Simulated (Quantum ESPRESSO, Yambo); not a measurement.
# CsI (Pm-3m): G0W0 on several meshes in Yambo, part 2 of 2

Wanted: mesh dependence of G0W0 for CsI (Pm-3m).

Quantum ESPRESSO 7.5 and Yambo 5.3.0; PBE and many-body steps on it, plane waves. Known limits of the many-body steps: not at the basis limit; no spin-orbit coupling; coarse k mesh.

So far. Step 4 (4×4×4): The gap on the mesh goes from 3.89 eV to 5.68 eV, a correction of +1.79 eV. Step 5 (Empty states on the mesh, 2×2×2 mesh, 179 bands): On this mesh the gap is 3.887 eV.

**6. Conversion and set-up**

This step: Yambo 5.3.0; conversion and set-up on PBE, plane waves, norm-conserving pseudopotentials.

Command:

```
$ (cd o/x.save; p2y > p2y.log; mv SAVE ../..); yambo > setup.log
```

The log of the run:

```text
 Yambo, version 5.3.0

 [02] CORE Variables Setup
 =========================

  [02.01] Unit cells
  ==================

  Cell kind             :  CUB
  Atoms in the cell     :  Cs  I
  number of Cs atoms    :  1
  number of I  atoms    :  1

  List of atomic masses
  Mass of Cs    :  132.9100
  Mass of I     :  126.9000

  List of atomic coordinates    : [cc]
  Cs1       :  0.000000  0.000000  0.000000  order 1
  I1       :  4.314906  4.314906  4.314906  order 2

  Alat factors          :  8.629812  8.629812  8.629812 [a.u.]
  Direct lattice volume :  642.6937 [a.u.]
[...]
[03] Transferred momenta grid and indexing
 ==========================================

 IBZ Q-points                                      :   4
 BZ  Q-points                                      :   8

 K/Q-points units:
 rlu = crystal or reduced units; cc = cartesian coordinates; iku = interal k-units

 Q [1]          [rlu]:  0.000000  0.000000  0.000000
 Q [2]          [rlu]:  0.000000  0.000000 -0.500000
 Q [3]          [rlu]:  0.000000 -0.500000 -0.500000
 Q [4]          [rlu]: -0.500000 -0.500000 -0.500000

  [03.01] X indexes
  =================

   [03.01.01] Sigma indexes
   ========================

 [06] Game Over & Game summary
```

**7. 2×2×2**

This step: G0W0 on PBE, plane waves, norm-conserving pseudopotentials.

gw11.in

```
HF_and_locXC
gw0
dyson
ppa
em1d
rim_cut
RandQpts= 1000000
RandGvec= 1 RL
EXXRLvcs= 76 Ry
VXCRLvcs= 304 Ry
Chimod= "HARTREE"
% BndsRnXp
 1 | 179 |
%
NGsBlkXp= 11.5 Ry
% LongDrXp
 1 | 1 | 1 |
%
% GbndRnge
 1 | 179 |
%
DysSolver= "n"
ExtendOut
PPAPntXp= 27.21138 eV
% QPkrange
 3 | 3 | 16 | 19 |
 1 | 1 | 16 | 19 |
%
```

Command:

```
$ OMP_NUM_THREADS=1 mpirun -n 4 yambo -F gw11.in -J gw11 -C gw11 > gw11.log
```

The log of the run:

```text
 Yambo, version 5.3.0

 [02] CORE Variables Setup
 =========================

  [... cell, symmetries and grids as in the set-up ...]

  [02.05] Energies & Occupations
  ==============================

  [X] === General ===
  [X] Electronic Temperature                        :  0.000000  0.000000 [eV K]
  [X] Bosonic    Temperature                        :  0.000000  0.000000 [eV K]
  [X] Finite Temperature mode                       : no
  [X] El. density                                   :  0.35700E+24 [cm-3]
  [X] Fermi Level                                   :  4.500338 [eV]

  [X] === Gaps and Widths ===
  [X] Conduction Band Min                           :  3.887360 [eV]
  [X] Valence Band Max                              :  0.000000 [eV]
  [X] Filled Bands                                  :  17
  [X] Empty Bands                                   :   18  179
  [X] Direct Gap                                    :  3.972814 [eV]
  [X] Direct Gap localized at k                     :  1
  [X] Indirect Gap                                  :  3.887360 [eV]
  [X] Indirect Gap between kpts                     :  3  1
  [X] Last valence band width                       :  1.295029 [eV]
  [X] 1st conduction band width                     :  3.311567 [eV]

 [03] Transferred momenta grid and indexing
 ==========================================

 IBZ Q-points                                      :   4
 BZ  Q-points                                      :   8

 K/Q-points units:
 rlu = crystal or reduced units; cc = cartesian coordinates; iku = interal k-units

 Q [1]          [rlu]:  0.000000  0.000000  0.000000
 Q [2]          [rlu]:  0.000000  0.000000 -0.500000
 Q [3]          [rlu]:  0.000000 -0.500000 -0.500000
 Q [4]          [rlu]: -0.500000 -0.500000 -0.500000

[...]
NLCC RL compoments                               :   57555
  PP Number of Atomic Species                      :  2
  NLCC RL compoments                               :   57555

 [xc] E_xc :  -25.10415 [Ha]
      E_xc :  -50.20830 [Ry]

  Local XC kind (lXC) : Perdew, Burke & Ernzerhof(X)+Perdew, Burke & Ernzerhof(C)
  Non-Local XC kind (nlXC) : Hartree-Fock

  Corrections @ K [1] :  [eV]
 <16|nlXC|16> = -16.03035  0.78523E-18 <16|lXC|16> = -13.14765  0.28204E-23
 <17|nlXC|17> = -16.02927 -0.34654E-17 <17|lXC|17> = -13.14765 -0.98492E-23
 <18|nlXC|18> = -3.624200  0.29540E-17 <18|lXC|18> = -7.537705  0.23602E-16
[...]
Corrections @ K [3] :  [eV]
[...]
<18|nlXC|18> = -3.131516  0.27091E-17 <18|lXC|18> = -6.950255  0.47204E-16
 <19|nlXC|19> = -3.897690 -0.32909E-17 <19|lXC|19> = -7.934940  0.59005E-16

 [08] Dyson equation: Newton solver
 ==================================

  [08.01] G0W0 (W PPA)
  ====================

  [  GW  ] Bands range     :    1  179
  [GW/PPA] G damping       :  0.100000 [eV]

  QP @ state[ 1 ] K range:  1  1
  QP @ state[ 1 ] b range:  16  19
  QP @ state[ 2 ] K range:  3  3
  QP @ state[ 2 ] b range:  16  19

   Sc/G bands                                       :    1  179
   Sc/G damping                                     :  0.100000 ev
   Sc bands terminator                              : no
   Sx RL components                                 :   7153

   QP @ state[ 1 ] K range                          :  1  1
   QP @ state[ 1 ] b range                          :  16  19
   QP @ state[ 2 ] K range                          :  3  3
   QP @ state[ 2 ] b range                          :  16  19
   GF energies kind                                 : Perdew, Burke & Ernzerhof(X)+Perdew, Burke & Ernzerhof(C)
   GF WF`s kind                                     : Perdew, Burke & Ernzerhof(X)+Perdew, Burke & Ernzerhof(C)
   Xs energies kind                                 : Perdew, Burke & Ernzerhof(X)+Perdew, Burke & Ernzerhof(C)
   Xs WF`s kind                                     : Perdew, Burke & Ernzerhof(X)+Perdew, Burke & Ernzerhof(C)

 [11] Game Over & Game summary
```

This step gave:

```
G0W0 gap on the points computed              : 5.535 eV
starting gap on the mesh                     : 3.887 eV
k of the valence top                         : 0, -0.5, -0.5
k of the conduction bottom                   : 0, 0, 0
least direct G0W0 gap on the computed points : 5.627 eV
Z at the valence top                         : 0.8158
Z at the conduction bottom                   : 0.8512
```

Against G0W0 in Yambo (4×4×4 mesh, 179 bands, screening to 156.5 eV, Godby-Needs plasmon pole), the gap moves by −0.141 eV.

**8. Side by side**

```csv
run,mesh,bands,screening cutoff (eV),DFT gap (eV),gap on the mesh (eV),direct (eV)
4×4×4,4×4×4,179,156.5,3.887,5.676,5.776
2×2×2,2×2×2,179,156.5,3.887,5.535,5.627
```

**9. What came out**

```
4×4×4        : 5.676 eV
2×2×2        : 5.535 eV
known limits : not at the basis limit; no spin-orbit coupling; coarse k mesh
```

In words: 2×2×2: −0.141 eV against 4×4×4. Bands and cutoff are finite, so the gap is not at the basis limit. The miss can reach some tenths of an eV and take either sign; the mesh is an error of its own. In the G0W0 runs levels were corrected at 2 k points alone, so a gap called «on the mesh» is the least over those, and an edge elsewhere would be missed. The many-body steps are scalar-relativistic: spin-orbit coupling is not in them.

[Paths, hosts, dates, memory and timing lines, banners, echoed tables and standing remarks are left out of the program output.]

[Logs are printed without paths, hosts, clocks, repeated set-up lines and the standing remarks that a program may print on its own settings, such as how far it seeks lower states.]

[Runs of the session that timed out or met a known fault of the program may be left out.]

[Hosts, paths, dates, database ids (printed as entryN), source tags and the programs' standing remarks are cut or masked in the printed files.]
